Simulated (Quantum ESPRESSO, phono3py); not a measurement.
## Phonon transport in KI (Fm-3m) with pw.x and phono3py

Wanted: κ(T) of KI with its sensitivity to mesh, solver and scattering.

Measurements to reproduce:
- thermal conductivity 2.6 W/m/K near room temperature (given in “Combining the AFLOW GIBBS and Elastic Libraries to efficiently and robustly screen thermo-mechanical properties of solids”, 2017, arXiv:1611.05714)
- thermal conductivity 2.6 W/m/K near room temperature (given in “Predicting the lattice thermal conductivity of solids by solving the Boltzmann transport equation: AFLOW - AAPL an automated, accurate and efficient framework”, 2017, arXiv:1611.05481)

Program: Quantum ESPRESSO 7.5 and phono3py 4.10.0. Level of theory: DFT PBE, scalar-relativistic, plane waves, GBRV ultrasoft pseudopotentials. Results are calculated unless marked as measured.

## (1) Starting point

It takes space group Fm-3m (No. 225, cubic). The conventional cell has a = 7.066 Å, b = 7.066 Å, c = 7.066 Å, α = 90.00°, β = 90.00°, γ = 90.00°. K has 6 I at 3.53 Å nearest. I has 6 K at 3.53 Å nearest. Farther neighbours and most contacts between anions are not listed.

## (2) A first coarse run

Before spending time, one coarse run tells the gap and the pressure of the starting cell.

probe.in reads:

```
 &control
    calculation='scf',
    prefix='x',
    outdir='./tmp',
    pseudo_dir='./pseudo',
    tprnfor=.true.,
    tstress=.true.,
    verbosity='high',
 /
 &system
    ibrav=0,
    nat=2,
    ntyp=2,
    ecutwfc=40.0,
    ecutrho=240.0,
    occupations='smearing',
    smearing='gaussian',
    degauss=0.01,
 /
 &electrons
    conv_thr=1.0d-07,
    mixing_beta=0.7,
    electron_maxstep=100,
 /
ATOMIC_SPECIES
 K      39.0983  K.upf
 I     126.9045  I.upf
CELL_PARAMETERS angstrom
     0.000000000    3.532775000    3.532775000
     3.532775000    0.000000000    3.532775000
     3.532775000    3.532775000    0.000000000
ATOMIC_POSITIONS crystal
 K      0.000000000   0.000000000   0.000000000
 I      0.500000000   0.500000000   0.500000000
K_POINTS automatic
 4 4 4 0 0 0
```

Command:

```bash
$ OMP_NUM_THREADS=1 mpirun -n 8 pw.x -nk 8 -in probe.in > probe.out
```

What it wrote:

```text
Program PWSCF v.7.5

     This program is part of the open-source Quantum ESPRESSO suite
     for quantum simulation of materials; please cite
         "P. Giannozzi et al., J. Phys.:Condens. Matter 21 395502 (2009);
         "P. Giannozzi et al., J. Phys.:Condens. Matter 29 465901 (2017);
         "P. Giannozzi et al., J. Chem. Phys. 152 154105 (2020);
     in publications or presentations arising from this work. More details at

     Message from routine setup:
     using ibrav=0 with symmetry is DISCOURAGED, use correct ibrav instead

     G-vector sticks info
     --------------------
     sticks:   dense  smooth     PW     G-vecs:    dense   smooth      PW
     Sum        1483     967    295                37461    20179    3215

     Using Slab Decomposition

     bravais-lattice index     =            0
     lattice parameter (alat)  =       9.4413  a.u.
     unit-cell volume          =     595.0789 (a.u.)^3
     number of atoms/cell      =            2
     number of atomic types    =            2
     number of electrons       =        16.00
     number of Kohn-Sham states=           12
     kinetic-energy cutoff     =      40.0000  Ry
     charge density cutoff     =     240.0000  Ry
     scf convergence threshold =      1.0E-07
     mixing beta               =       0.7000
     number of iterations used =            8  plain     mixing
     Exchange-correlation= SLA  PW   PBE  PBE
                           (   1   4   3   4   0   0   0)

     celldm(1)=   9.441258  celldm(2)=   0.000000  celldm(3)=   0.000000
     celldm(4)=   0.000000  celldm(5)=   0.000000  celldm(6)=   0.000000

     crystal axes: (cart. coord. in units of alat)
               a(1) = (   0.000000   0.707107   0.707107 )
               a(2) = (   0.707107   0.000000   0.707107 )
               a(3) = (   0.707107   0.707107   0.000000 )

     reciprocal axes: (cart. coord. in units 2 pi/alat)
               b(1) = ( -0.707107  0.707107  0.707107 )
               b(2) = (  0.707107 -0.707107  0.707107 )
               b(3) = (  0.707107  0.707107 -0.707107 )

     PseudoPot. # 1 for K  read from file:
     ./pseudo/K.upf
     Pseudo is Ultrasoft + core correction, Zval =  9.0
     Using radial grid of  841 points,  6 beta functions with:
                l(1) =   0
                l(2) =   0
                l(3) =   1
                l(4) =   1
                l(5) =   2
                l(6) =   2
     Q(r) pseudized with  6 coefficients,  rinner =    1.500   1.500   1.500
                                                       1.500   1.500

     PseudoPot. # 2 for I  read from file:
     ./pseudo/I.upf
     Pseudo is Ultrasoft + core correction, Zval =  7.0
     Using radial grid of  893 points,  6 beta functions with:
                l(1) =   0
                l(2) =   0
                l(3) =   1
                l(4) =   1
                l(5) =   2
                l(6) =   2
     Q(r) pseudized with  8 coefficients,  rinner =    1.500   1.500   1.500
                                                       1.500   1.500

     atomic species   valence    mass     pseudopotential
     K                 9.00    39.09830     K ( 1.00)
     I                 7.00   126.90450     I ( 1.00)

     48 Sym. Ops., with inversion, found

                                    s                        frac. trans.

      isym =  1     identity

 cryst.   s( 1) = (     1          0          0      )
                  (     0          1          0      )
                  (     0          0          1      )

 cart.    s( 1) = (  1.0000000 -0.0000000  0.0000000 )
                  ( -0.0000000  1.0000000  0.0000000 )
                  ( -0.0000000  0.0000000  1.0000000 )

      isym =  2     180 deg rotation - cart. axis [0,0,1]

 cryst.   s( 2) = (     0          1         -1      )
                  (     1          0         -1      )
                  (     0          0         -1      )

 cart.    s( 2) = ( -1.0000000  0.0000000  0.0000000 )
                  (  0.0000000 -1.0000000  0.0000000 )
                  (  0.0000000 -0.0000000  1.0000000 )

      isym =  3     180 deg rotation - cart. axis [0,1,0]

 cryst.   s( 3) = (     0         -1          1      )
                  (     0         -1          0      )
                  (     1         -1          0      )

 cart.    s( 3) = ( -1.0000000 -0.0000000 -0.0000000 )
                  (  0.0000000  1.0000000 -0.0000000 )
                  (  0.0000000  0.0000000 -1.0000000 )

      isym =  4     180 deg rotation - cart. axis [1,0,0]

 cryst.   s( 4) = (    -1          0          0      )
                  (    -1          0          1      )
                  (    -1          1          0      )

 cart.    s( 4) = (  1.0000000  0.0000000 -0.0000000 )
                  ( -0.0000000 -1.0000000 -0.0000000 )
                  ( -0.0000000 -0.0000000 -1.0000000 )

      isym =  5     180 deg rotation - cart. axis [1,1,0]

 cryst.   s( 5) = (    -1          0          1      )
[...]
cart.    s( 5) = ( -0.0000000  1.0000000 -0.0000000 )
[...]
isym =  6     180 deg rotation - cart. axis [1,-1,0]

 cryst.   s( 6) = (     0         -1          0      )
[...]
cart.    s( 6) = (  0.0000000 -1.0000000 -0.0000000 )
[...]
isym =  7      90 deg rotation - cart. axis [0,0,-1]

 cryst.   s( 7) = (     0          1          0      )
[...]
cart.    s( 7) = (  0.0000000  1.0000000  0.0000000 )
[...]
isym =  8      90 deg rotation - cart. axis [0,0,1]

 cryst.   s( 8) = (     1          0         -1      )
[...]
cart.    s( 8) = ( -0.0000000 -1.0000000  0.0000000 )
[...]
isym =  9     180 deg rotation - cart. axis [1,0,1]

 cryst.   s( 9) = (    -1          1          0      )
[...]
cart.    s( 9) = (  0.0000000  0.0000000  1.0000000 )
[...]
isym = 10     180 deg rotation - cart. axis [-1,0,1]

 cryst.   s(10) = (     0          0         -1      )
[...]
cart.    s(10) = ( -0.0000000  0.0000000 -1.0000000 )
[...]
isym = 11      90 deg rotation - cart. axis [0,1,0]

 cryst.   s(11) = (     0          0          1      )
[...]
cart.    s(11) = ( -0.0000000 -0.0000000  1.0000000 )
[...]
isym = 12      90 deg rotation - cart. axis [0,-1,0]

 cryst.   s(12) = (     1         -1          0      )
[...]
---- Real-time Memory Report at c_bands before calling an iterative solver
            79 MiB given to the printing process from OS
            48 MiB allocation reported by mallinfo(arena+hblkhd)
------------------
     ethr =  4.58E-08,  avg # of iterations =  2.2

     total energy              =    -122.85942739 Ry
     estimated scf accuracy    <       0.00000016 Ry

     iteration #  8     ecut=    40.00 Ry     beta= 0.70
     Davidson diagonalization with overlap

---- Real-time Memory Report at c_bands before calling an iterative solver
            79 MiB given to the printing process from OS
            49 MiB allocation reported by mallinfo(arena+hblkhd)
------------------
     ethr =  1.02E-09,  avg # of iterations =  9.6

     End of self-consistent calculation

          k = 0.0000 0.0000 0.0000 (  2637 PWs)   bands (ev):

   -27.1514 -10.6326 -10.6326 -10.6326  -9.1444   1.3584   1.3584   1.3584
     5.3210   7.8640   7.8640   7.8640

     occupation numbers
     1.0000   1.0000   1.0000   1.0000   1.0000   1.0000   1.0000   1.0000
     0.0000   0.0000   0.0000   0.0000

          k = 0.1768 0.1768-0.1768 (  2548 PWs)   bands (ev):

   -27.1503 -10.7093 -10.6325 -10.6325  -9.0020   0.5992   1.1821   1.1821
     6.4164   7.9373   8.4737   8.4739

     occupation numbers
     1.0000   1.0000   1.0000   1.0000   1.0000   1.0000   1.0000   1.0000
     0.0000   0.0000   0.0000   0.0000

          k =-0.3536-0.3536 0.3536 (  2512 PWs)   bands (ev):

   -27.1493 -10.7768 -10.6331 -10.6331  -8.8672   0.0394   1.0222   1.0222
     6.8821   9.0740   9.5137   9.5137

     occupation numbers
     1.0000   1.0000   1.0000   1.0000   1.0000   1.0000   1.0000   1.0000
     0.0000   0.0000   0.0000   0.0000

          k = 0.3536 0.0000 0.0000 (  2557 PWs)   bands (ev):

   -27.1500 -10.6882 -10.6407 -10.6407  -9.0124   0.5762   1.1533   1.1533
     6.6510   6.8885   8.9730   9.2557

     occupation numbers
     1.0000   1.0000   1.0000   1.0000   1.0000   1.0000   1.0000   1.0000
     0.0000   0.0000   0.0000   0.0000

          k =-0.1768-0.5303 0.5303 (  2530 PWs)   bands (ev):

   -27.1490 -10.7202 -10.6499 -10.6415  -8.9322   0.3286   0.8167   1.0066
     7.0259   8.0715   8.6928   9.6238

     occupation numbers
     1.0000   1.0000   1.0000   1.0000   1.0000   1.0000   1.0000   1.0000
     0.0000   0.0000   0.0000   0.0000

          k = 0.0000-0.3536 0.3536 (  2548 PWs)   bands (ev):

   -27.1493 -10.7325 -10.6517 -10.6338  -8.9213   0.3331   0.8588   1.0321
     7.5196   7.8911   8.5676   9.0843

     occupation numbers
     1.0000   1.0000   1.0000   1.0000   1.0000   1.0000   1.0000   1.0000
     0.0000   0.0000   0.0000   0.0000

          k =-0.7071 0.0000 0.0000 (  2498 PWs)   bands (ev):

   -27.1486 -10.6758 -10.6488 -10.6488  -9.0014   0.3623   0.9923   0.9923
     6.2982   7.1256   9.4684  10.0722

     occupation numbers
     1.0000   1.0000   1.0000   1.0000   1.0000   1.0000   1.0000   1.0000
     0.0000   0.0000   0.0000   0.0000

          k =-0.7071 0.3536 0.0000 (  2520 PWs)   bands (ev):

   -27.1486 -10.6811 -10.6625 -10.6625  -8.9430   0.6319   0.6319   0.7593
     7.8294   7.8294   7.9984   9.5516

     occupation numbers
     1.0000   1.0000   1.0000   1.0000   1.0000   1.0000   1.0000   1.0000
     0.0000   0.0000   0.0000   0.0000

     the Fermi energy is     3.9431 ev

!    total energy              =    -122.85942822 Ry
     estimated scf accuracy    <          1.8E-09 Ry
     smearing contrib. (-TS)   =      -0.00000000 Ry
     internal energy E=F+TS    =    -122.85942822 Ry

     The total energy is F=E-TS. E is the sum of the following terms:
     one-electron contribution =     -29.69455258 Ry
     hartree contribution      =      19.28980938 Ry
     xc contribution           =     -57.53100941 Ry
     ewald contribution        =     -54.92367561 Ry

     convergence has been achieved in   8 iterations

     Forces acting on atoms (cartesian axes, Ry/au):

     atom    1 type  1   force =     0.00000000    0.00000000    0.00000000
     atom    2 type  2   force =     0.00000000   -0.00000000   -0.00000000
     The non-local contrib.  to forces
     atom    1 type  1   force =    -0.00000000    0.00000000    0.00000000
     atom    2 type  2   force =     0.00000000    0.00000000   -0.00000000
     The ionic contribution  to forces
     atom    1 type  1   force =     0.00000000    0.00000000    0.00000000
     atom    2 type  2   force =     0.00000000   -0.00000000    0.00000000
     The local contribution  to forces
     atom    1 type  1   force =     0.00000000    0.00000000   -0.00000000
     atom    2 type  2   force =    -0.00000000   -0.00000000   -0.00000000
     The core correction contribution to forces
     atom    1 type  1   force =     0.00000000   -0.00000000   -0.00000000
     atom    2 type  2   force =    -0.00000000    0.00000000   -0.00000000
     The Hubbard contrib.    to forces
     atom    1 type  1   force =     0.00000000    0.00000000    0.00000000
     atom    2 type  2   force =     0.00000000    0.00000000    0.00000000
     The SCF correction term to forces
     atom    1 type  1   force =     0.00000000   -0.00000000   -0.00000000
     atom    2 type  2   force =    -0.00000000   -0.00000000    0.00000000

     Total force =     0.000000     Total SCF correction =     0.000000

     Computing stress (Cartesian axis) and pressure

          total   stress  (Ry/bohr**3)                   (kbar)     P=        1.23
   0.00000838   0.00000000   0.00000000            1.23        0.00        0.00
   0.00000000   0.00000838   0.00000000            0.00        1.23        0.00
   0.00000000   0.00000000   0.00000838            0.00        0.00        1.23

     kinetic stress (kbar)   4111.71      0.00      0.00
                                0.00   4111.71      0.00
                                0.00      0.00   4111.71

     local   stress (kbar)  -3521.40     -0.00     -0.00
                               -0.00  -3521.40      0.00
                               -0.00      0.00  -3521.40

     nonloc. stress (kbar)   3694.77      0.00     -0.00
                                0.00   3694.77      0.00
                               -0.00      0.00   3694.77

     hartree stress (kbar)   1589.50      0.00      0.00
                                0.00   1589.50     -0.00
                                0.00     -0.00   1589.50

     exc-cor stress (kbar)   9471.74      0.00     -0.00
                                0.00   9471.74     -0.00
                               -0.00     -0.00   9471.74

     corecor stress (kbar) -10819.33      0.00      0.00
                                0.00 -10819.33     -0.00
                                0.00     -0.00 -10819.33

     ewald   stress (kbar)  -4525.76      0.00     -0.00
                                0.00  -4525.76      0.00
                               -0.00      0.00  -4525.76

     hubbard stress (kbar)      0.00      0.00      0.00
                                0.00      0.00      0.00
                                0.00      0.00      0.00

     DFT-D   stress (kbar)      0.00      0.00      0.00
[...]
XDM     stress (kbar)      0.00      0.00      0.00
[...]
dft-nl  stress (kbar)      0.00      0.00      0.00
                                0.00      0.00      0.00
                                0.00      0.00      0.00

     TS-vdW  stress (kbar)      0.00      0.00      0.00
                                0.00      0.00      0.00
                                0.00      0.00      0.00

     MDB     stress (kbar)      0.00      0.00      0.00
                                0.00      0.00      0.00
                                0.00      0.00      0.00

     3D-RISM stress (kbar)      0.00      0.00      0.00
                                0.00      0.00      0.00
                                0.00      0.00      0.00

     Writing all to output data dir ./tmp/x.save/ :
     XML data file, charge density, pseudopotentials, collected wavefunctions

   JOB DONE.
```

The job ended after 3.1 s (8 MPI ranks of Arm Neoverse V1, shared host; 24 s of CPU time).

A gap read on the k-mesh alone can miss the band edges.

This step gave:

* volume per atom: 44.09 Å³
* pressure: 0.123 GPa
* gap on the k-mesh: 3.963 eV

The start is under 0.12 GPa at this level and looks like an insulator or semiconductor on this mesh.

(Continued in part 2 of 11.)

[Logs are printed without paths, hosts, clocks, repeated set-up lines and the standing remarks that a program may print on its own settings, such as how far it seeks lower states.]

[Hosts, paths, dates, database ids (printed as entryN), source tags and the programs' standing remarks are cut or masked in the printed files.]

[A step with changed settings may run another functional than the one named; its input shows which.]

[Of the runs on displaced cells, only some may be shown.]
